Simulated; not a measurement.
ZrTiO4 (P2_12_12), computed twice by G0W0.

```xyz
12
Lattice="4.7427 0.0000 0.0000 0.0000 5.1038 0.0000 0.0000 0.0000 5.6507" Properties=species:S:1:pos:R:3 pbc="T T T"
Zr    0.0000    2.5519    2.3848
Zr    2.3714    0.0000    3.2659
Ti    0.0000    0.0000    0.4016
Ti    2.3714    2.5519    5.2491
O     3.4940    0.9028    4.9454
O     3.6201    3.4547    0.7054
O     1.1227    1.6491    0.7054
O     1.2487    4.2010    4.9454
O     1.3432    1.7343    3.6657
O     1.0282    4.2862    1.9850
O     3.7145    0.8176    1.9850
O     3.3996    3.3695    3.6657
```

The cell and positions are those that the Materials Project relaxed with its own functionals (PBE, PBE+U or r2SCAN), kept fixed.

The first (start LDA, 2×2×2 mesh, 1013 empty bands, screening to 220 eV, PAW set soft_1 files; 1 × NVIDIA H100 80GB HBM3 (shared by 6 runs) with 2 threads of AMD EPYC 7R13 (Zen 3), shared host) gave, on its mesh: starting gap 2.66 eV, G0W0 gap 4.45 eV, RPA ε∞ (mean) 6.30, 28 s.

**Question.** The second changes empty bands from 1013 to 1613 and screening cutoff (eV) from 220 to 100. What does it give?

It gave: starting gap 2.66 eV, G0W0 gap 4.39 eV, RPA ε∞ (mean) 6.36, 69 s. The G0W0 gap moves by −0.06 eV, +0.00 eV from the start and −0.06 eV from the correction. Σc changes by +0.17 eV at the valence top and +0.11 eV at the conduction bottom, and Σx − Vxc between them by +0.00 eV.

Limits: not at the basis limit; no spin-orbit coupling; coarse k mesh.

[Paths, hosts, dates, memory and timing lines, banners, echoed tables and standing remarks are left out of the program output.]

[Logs are printed without paths, hosts, clocks, repeated set-up lines and the standing remarks that a program may print on its own settings, such as how far it seeks lower states.]

[Runs of the session that timed out or met a known fault of the program may be left out.]

[Cells called generated may have been cut or substituted from an entry of the Crystallography Open Database or the Materials Project.]

[Hosts, paths, dates, database ids (printed as entryN), source tags and the programs' standing remarks are cut or masked in the printed files.]
